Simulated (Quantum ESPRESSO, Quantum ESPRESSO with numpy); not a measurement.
# CaC2: polar coupling, polarons and model mobilities, part 2 of 2

Wanted: Fröhlich constants, polaron energies and a first estimate of mobilities in CaC2. The cell was relaxed beforehand at this level; its volume lies 8.4 % under that of the starting entry.

Quantum ESPRESSO 7.5; DFT LDA, scalar-relativistic, plane waves, PseudoDojo norm-conserving pseudopotentials.

So far. Step 5 (Zone-centre phonons and dielectric response): The principal values of the ε∞ are 3.60, 3.60 and 4.84. Mean Born charge (rows field, columns displacement), before the sum rule: Ca1 2.36, C2 -1.18 e. Step 6 (dynmat.x): The highest mode in this list at Γ, 1927.8 cm⁻¹, is mostly motion of C (100 % of the kinetic energy). The strongest infrared line lies at 291 cm⁻¹ (E_u L_3' I), followed by 243 (A_2u L_2' I).

### 9. Models fed with these numbers

The masses and dielectric data now enter closed formulas: Feynman's polaron for polar coupling, and, with the potentials and the stiffness, relaxation times for acoustic, polar and impurity scattering.

This step: DFT LDA, scalar-relativistic, plane waves, PseudoDojo norm-conserving pseudopotentials (Quantum ESPRESSO with numpy post-processing).

This step gave:

```
Fröhlich estimate of the gap shift : -228 meV, zero-point, weak-coupling estimate
```

Parabolic valleys; elastic rates added, polar scattering with in-scattering (Rode's ladder). Electrons at 300 K, model:

```
n = N_ionised (cm^-3)  mobility (cm²/Vs)  |S| (uV/K)  conductivity (S/cm)  power factor (uW/cm K²)
              1.00e15               35.8        1107              0.00573                  0.00702
              1.00e16               35.5         909               0.0569                    0.047
              1.00e17                 34         713                0.544                    0.277
              1.00e18               28.7         522                  4.6                     1.25
              1.00e19               21.9         334                 35.1                      3.9
              1.00e20               18.5         154                  296                     7.02
```

Parabolic valleys; elastic rates added, polar scattering with in-scattering (Rode's ladder). Holes at 300 K, model:

```
n = N_ionised (cm^-3)  mobility (cm²/Vs)  |S| (uV/K)  conductivity (S/cm)  power factor (uW/cm K²)
              1.00e15               26.2        1047               0.0042                   0.0046
              1.00e16                 26         849               0.0417                   0.0301
              1.00e17               25.1         653                0.402                    0.171
              1.00e18               21.5         461                 3.44                    0.733
              1.00e19               15.9         277                 25.4                     1.95
              1.00e20               12.2         120                  196                     2.81
```

Isotropic Froehlich model, one effective LO mode; binding, v, w, mass and radius near 0 K, while the mobility takes v and w at 300 K. Polarons, by row:

```
 carrier  Froehlich alpha  alpha hw (meV)  Feynman binding energy (meV)     v     w  model mass v²/w² (band masses)  radius (Å)  Hellwarth mobility at 300 K (cm²/Vs)
electron              2.1             106                           110  3.22  2.65                            1.47        16.4                                  15.3
    hole             2.41             122                           126  3.27   2.6                            1.57        13.3                                  10.1
```

300 K, model. Table of mobility by carriers; values in cm²/Vs:

```
carriers (cm^-3)  electron, mobility  hole, mobility
          1.0e15                35.8            26.2
          1.0e16                35.5              26
          1.0e17                  34            25.1
          1.0e18                28.7            21.5
          1.0e19                21.9            15.9
          1.0e20                18.5            12.2
```

Models at n = N_ionised = 1e16 cm^-3; no intervalley or optical deformation scattering. Electron mobility against temperature; values in cm²/Vs:

```
temperature (K)  Hellwarth polaron  acoustic  polar optical  impurity  total
            100                343      2770           2790      5330    883
            150                 68      1510            369      8620    263
            200               31.6       978            124     12200    105
            300               15.3       533           38.8     20200   35.5
            400               10.8       346           21.5     29100     20
            500               8.77       248           15.2     38700   14.3
            700               6.89       149           10.5     59700   9.74
```

Models at n = N_ionised = 1e16 cm^-3; no intervalley or optical deformation scattering. The hole mobility by temperature; values in cm²/Vs:

```
temperature (K)  Hellwarth polaron  acoustic  polar optical  impurity  total
            100                228      2700           2000      4790    755
            150                 45      1470            265      7790    203
            200               20.9       954           89.1     11100   78.1
            300               10.1       519           27.8     18400     26
            400               7.19       337           15.4     26500   14.6
            500               5.88       241           10.9     35300   10.4
            700               4.66       146           7.55     54700   7.12
```

Formulas: α = (e²/4πε₀ħ)(1/ε∞ − 1/ε₀)√(m/2ħω) with the density-of-states mass of one valley; Feynman's variational v and w at temperature (Ōsaka), with Hellwarth's mobility on the conductivity mass; acoustic rate ∝ D² kT g(E)/C; Brooks–Herring impurities; elastic rates added at each energy, and the polar term solved with its in-scattering on Rode's ladder of energies E ± ħω; hydrogenic level 13.6 eV · m/ε₀² on the conductivity mass.

The models took:

| Quantity | Value |
| --- | --- |
| masses from | DFT LDA, scalar-relativistic, plane waves, PseudoDojo norm-conserving pseudopotentials  |
| coupling from | DFT LDA, scalar-relativistic, plane waves, PseudoDojo norm-conserving pseudopotentials  |
| ε∞ | 4.012  |
| ε static | 9.263  |
| LO energy | 50.45 meV, effective (Hellwarth-Biaggio B) |
| longitudinal modulus | 115.3 GPa |
| potential reference | deepest semicore band  |
| electron DOS mass | 0.822 m_e, one valley and band |
| electron conductivity mass | 0.8 m_e |
| electron valleys or bands | 3  |
| electron deformation potential | 4.71 eV (0.5 at least) |
| hole DOS mass | 1.08 m_e, one valley and band |
| hole conductivity mass | 0.974 m_e |
| hole valleys or bands | 1  |
| hole deformation potential | 3.53 eV (0.5 at least) |

### 10. Results

```
electron polaron                           : α = 2.1, binding 110 meV, Hellwarth mobility (polar modes) 15.3 cm²/Vs at 300 K
hole polaron                               : α = 2.41, binding 126 meV, Hellwarth mobility (polar modes) 10.1 cm²/Vs at 300 K
electron mobility, model, 300 K, 1e17 cm⁻³ : 34 cm²/Vs
hole mobility, model, 300 K, 1e17 cm⁻³     : 25.1 cm²/Vs
Fröhlich estimate of the gap shift         : -228 meV, zero-point, weak-coupling estimate
```

**Reading.** Both carriers couple with intermediate strength, and form large polarons of raised mass. The continuum model cannot tell whether a carrier traps itself on a few atoms, as holes do in many halides and oxides. Two models stand side by side: the polaron model dresses the carrier and counts polar modes alone, while the relaxation-time model keeps the bare mass and adds acoustic and impurity scattering, so their mobilities need not agree. Hellwarth's formula also reads low where kT is well under the phonon energy, by about 3kT/2ħω. For electrons at 300 K and 1e16 cm⁻³ the polar optical scattering limits the model's mobility. For holes at 300 K and 1e16 cm⁻³ the polar optical scattering limits the model's mobility. These are closed-form models on parabolic, isotropic bands, good for trends. They leave out intervalley, optical deformation and piezoelectric scattering, so where polar coupling is weak the mobilities can be several times too high, for holes up to ten times. Semilocal functionals usually give gaps that are too small, and light masses that are too light along with them.

Measured cost of this study's runs, whether or not they are used above (LDA, CaC2, 3 atoms, cutoff 82 Ry), on shared hosts:

| program | run | k-mesh | hardware | runs | wall time |
| --- | --- | --- | --- | --- | --- |
| Quantum ESPRESSO's pw.x | SCF | 6×6×6 | 4 MPI ranks of Arm Neoverse V1 | 1 | 15 s |
| Quantum ESPRESSO's pw.x | bands at fixed density | – | 4 MPI ranks of Arm Neoverse V1 | 1 | 55 s |
| Quantum ESPRESSO's ph.x | phonons by linear response | 6×6×6 | 4 MPI ranks of Arm Neoverse V1 | 1 | 5.3 min |
| Quantum ESPRESSO's dynmat.x | zone-centre modes, IR and Raman | 6×6×6 | 1 thread of Arm Neoverse V1 | 3 | 0.46 to 0.47 s each |

Each time is that of one step. Some steps read the files of earlier runs, which need not all be listed here.

[Launcher and loader lines and one remark on files are left out of these logs.]

[Logs are printed without paths, hosts, clocks, repeated set-up lines and the standing remarks that a program may print on its own settings, such as how far it seeks lower states.]

[Hosts, paths, dates, database ids (printed as entryN), source tags and the programs' standing remarks are cut or masked in the printed files.]
